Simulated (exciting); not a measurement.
# TlCl: the Cl L₂,₃ edge from the Bethe–Salpeter equation, part 2 of 2

Aim: the Cl L₂,₃ absorption edge of TlCl with the electron–hole interaction treated explicitly, and what each term of the kernel does.

exciting sodium; X-ray absorption, core-level Bethe-Salpeter equation, exchange and statically screened direct term, Tamm-Dancoff, all-electron LAPW+lo PBE.

So far. Step 6 (Exchange alone): Maxima (height): 9.7 eV (0.41) and 14.1 eV (0.84); the curve is highest at the end of the window. Against the independent-particle run the r.m.s. difference is 4 %. Step 8 (Local-field cutoff): Wall time by task: xsgeneigvec 5.2 s, screen 31 s, scrcoulint 1.9 min, exccoulint 7 min, bse 29 s.

The database entry behind the starting cell differs from later determinations by our own check (0.1 to 0.3 % short, probably kX units), so it need not match the best structure at ambient conditions.

## 8. Local-field cutoff (continued)

The spectrum differs from the singlet run by 2 % r.m.s. 

```tsv
E (eV)	first run	this run
-1.0	0.03	0.03
0.0	0.07	0.07
1.0	0.10	0.10
2.0	0.10	0.11
3.0	0.12	0.12
4.0	0.14	0.14
5.0	0.19	0.20
6.0	0.40	0.41
7.0	0.39	0.40
8.0	0.89	0.92
9.0	0.65	0.66
10.0	0.83	0.83
11.0	0.79	0.80
12.0	0.90	0.90
13.0	0.80	0.79
14.0	0.69	0.68
15.0	0.56	0.55
16.0	0.47	0.46
17.0	0.50	0.49
18.0	0.59	0.58
19.0	0.60	0.60
20.0	0.54	0.53
```

## 9. Coarser mesh

Changed against the first singlet run: k mesh from 3×3×3 to 2×2×2.

input.xml

```
<input>
  <title>TlCl</title>
  <structure speciespath="." autormt="false" epslat="1.0e-5">
    <crystal>
      <basevect>7.2452099605 0.0000000000 0.0000000000</basevect>
      <basevect>0.0000000000 7.2452099605 0.0000000000</basevect>
      <basevect>0.0000000000 0.0000000000 7.2452099605</basevect>
    </crystal>
    <species speciesfile="Tl.xml" rmt="2.300">
      <atom coord="0.0000000000 0.0000000000 0.0000000000"/>
    </species>
    <species speciesfile="Cl.xml" rmt="2.300">
      <atom coord="0.5000000000 0.5000000000 0.5000000000"/>
    </species>
  </structure>
  <groundstate do="skip" xctype="GGA_PBE" ngridk="4 4 4" rgkmax="7" gmaxvr="14" nempty="8" swidth="0.001" maxscl="100" epsengy="1e-5"/>
  <xs xstype="BSE" ngridk="2 2 2" ngridq="2 2 2" vkloff="0.097 0.273 0.493" rgkmax="7" nempty="25" gqmax="3" lmaxapwwf="5" lmaxemat="3" broad="0.01654" tevout="true">
    <energywindow intv="6.359 8.038" points="456"/>
    <screening screentype="full" nempty="45"/>
    <BSE xas="true" xasspecies="2" xasatom="1" xasedge="L23" bsetype="singlet" nstlxas="1 21"/>
    <qpointset>
      <qpoint>0 0 0</qpoint>
    </qpointset>
    <plan>
      <doonly task="xsgeneigvec"/>
      <doonly task="writepmatxs"/>
      <doonly task="scrgeneigvec"/>
      <doonly task="scrwritepmat"/>
      <doonly task="screen"/>
      <doonly task="scrcoulint"/>
    </plan>
  </xs>
</input>
```

input.xml for the exchange start (cutoff and plan only)

```
  gqmax="2.5"
  <plan>
    <doonly task="exccoulint"/>
  </plan>
```

input.xml for the last start (plan only)

```
  <plan>
    <doonly task="bse"/>
  </plan>
```

On the command line:

```bash
OMP_NUM_THREADS=1 mpirun -n 2 exciting
OMP_NUM_THREADS=1 mpirun -n 2 exciting
OMP_NUM_THREADS=2 exciting
```

Numbers of over 12 decimals in the logs are rounded to 6 here.

The log of the run:

```text
| EXCITING SODIUM started for task xsgeneigvec ( 301)                          =
One-shot GS runs for BSE calculations
One-shot GS runs for k+qmt/2 grids
Info(xsgeneigvec): Generating eigenvectors for Q-point      1
Info(xsgeneigvec): Generation of eigenvectors finished
| EXCITING SODIUM started for task writepmatxs ( 320)                          =
Info(writepmatxs): Momentum matrix elements finished
| EXCITING SODIUM started for task scrgeneigvec ( 401)                         =
One-shot GS runs for BSE calculations
One-shot GS runs for k+qmt/2 grids
[...]
Info(setup_bse_block): Setting up RR part of hamiltonian
Info(setup_bse_block): Singlet spin state
Info(bse): Diagonalizing RR Hamiltonian (TDA)
Info(bse): Invoking Lapack routine ZHEEVR
      1008 eigen solutions found in the interval:
         i1=       1 i2=    1008
Info(bse): Writing excition energies and oscillator strengths to text file.
Info(makespectrum_dist): Making spectrum using formula for coupling with time reversed AR basis.
Info(makespectrum_dist): Using formalism for vanishing momentum transfer.
Info(writederived): Writing quantities derived from the macroscopic dielectric function.
Info(bselauncher): Spectrum finished for iqmt=  1
Info(bselauncher): All done for BSE type singlet
```

The job ended after 2.6 min (2 MPI ranks of Arm Neoverse V2, shared host).

These settings are cheaper. The spectrum differs from the singlet run by 12 % r.m.s. The first bright state moves from -0.39 to 0.29 eV. The lowest bare transition of this run lies at 1.53 eV, against 0.29. A coarse mesh samples few band energies, and it inflates the long-range part of the attraction.

```tsv
E (eV)	first run	this run
-1.0	0.03	0.02
0.0	0.07	0.08
1.0	0.10	0.09
2.0	0.10	0.12
3.0	0.12	0.10
4.0	0.14	0.13
5.0	0.19	0.18
6.0	0.40	0.37
7.0	0.39	0.46
8.0	0.89	0.96
9.0	0.65	0.58
10.0	0.83	0.81
11.0	0.79	0.85
12.0	0.90	0.81
13.0	0.80	0.79
14.0	0.69	0.67
15.0	0.56	0.54
16.0	0.47	0.47
17.0	0.50	0.71
18.0	0.59	0.59
19.0	0.60	0.68
20.0	0.54	0.37
```

## 10. From independent particles to the full kernel

```tsv
level	curve passes 0.15 (eV)	highest maximum (eV)	its height
IP	6.8	14.1	0.86
RPA	6.9	14.1	0.84
singlet	4.6	8.3	1.00
```

```tsv
E (eV)	IP	RPA	singlet
-1.0	0.01	0.01	0.03
0.0	0.02	0.02	0.07
1.0	0.04	0.04	0.10
2.0	0.06	0.06	0.10
3.0	0.06	0.05	0.12
4.0	0.07	0.06	0.14
5.0	0.07	0.06	0.19
6.0	0.08	0.07	0.40
7.0	0.18	0.16	0.39
8.0	0.20	0.19	0.89
9.0	0.34	0.31	0.65
10.0	0.42	0.40	0.83
11.0	0.48	0.45	0.79
12.0	0.60	0.56	0.90
13.0	0.75	0.70	0.80
14.0	0.86	0.83	0.69
15.0	0.78	0.77	0.56
16.0	0.73	0.73	0.47
17.0	0.56	0.57	0.50
18.0	0.60	0.59	0.59
19.0	0.70	0.70	0.60
20.0	0.83	0.83	0.54
```

## 11. Results

```json
{
  "absorber and edge": "Cl L₂,₃, atom 2",
  "surroundings": "8 Tl at 3.32 Å (cubic, site symmetry m-3m)",
  "first bright state": "-0.39 eV from the Kohn–Sham onset, on this mesh",
  "highest maximum": "8.3 eV",
  "cost of the BSE run": "8.9 min on 2 MPI ranks of Arm Neoverse V2, shared host; the last task ran on as many threads"
}
```

In words: Is a core exciton bound? Undecided on this mesh: the first bright state (over 5 % of the brightest) lies at -0.39 eV from the Kohn–Sham onset and at -0.68 eV from the lowest bare transition of its own mesh. Changing the half width (eV) from 0.45 to 0.11 alters the spectrum by 27 % r.m.s. Changing the cutoff of the screened term (bohr⁻¹) from 3 to 4 alters the spectrum by 2 % r.m.s. Exchange alone changes the independent-particle spectrum by 4 % r.m.s. A mesh of 27 points doesn't converge binding energies, and fine structure above the first lines is partly noise of the mesh. The kernel cutoff is low for a compact core orbital, so the effect of exchange is a lower bound. The zero comes from the unshifted 4×4×4 ground-state mesh; it is exact only where the band minimum lies on that mesh. The conduction states carry no spin here, so the exchange coupling to the spinor core hole is only partly held. The Kohn–Sham onset, 185 eV, is no photon energy: the scale needs a rigid shift. No quasiparticle correction widens the gap or stretches the bands. Vibrations and energy-dependent lifetimes are left out. The structure is a published determination, not relaxed.

[Banner, clock and machine lines of the logs are left out without a mark of their own.]

[Logs are printed without paths, hosts, clocks, repeated set-up lines and the standing remarks that a program may print on its own settings, such as how far it seeks lower states.]

[Hosts, paths, dates, database ids (printed as entryN), source tags and the programs' standing remarks are cut or masked in the printed files.]
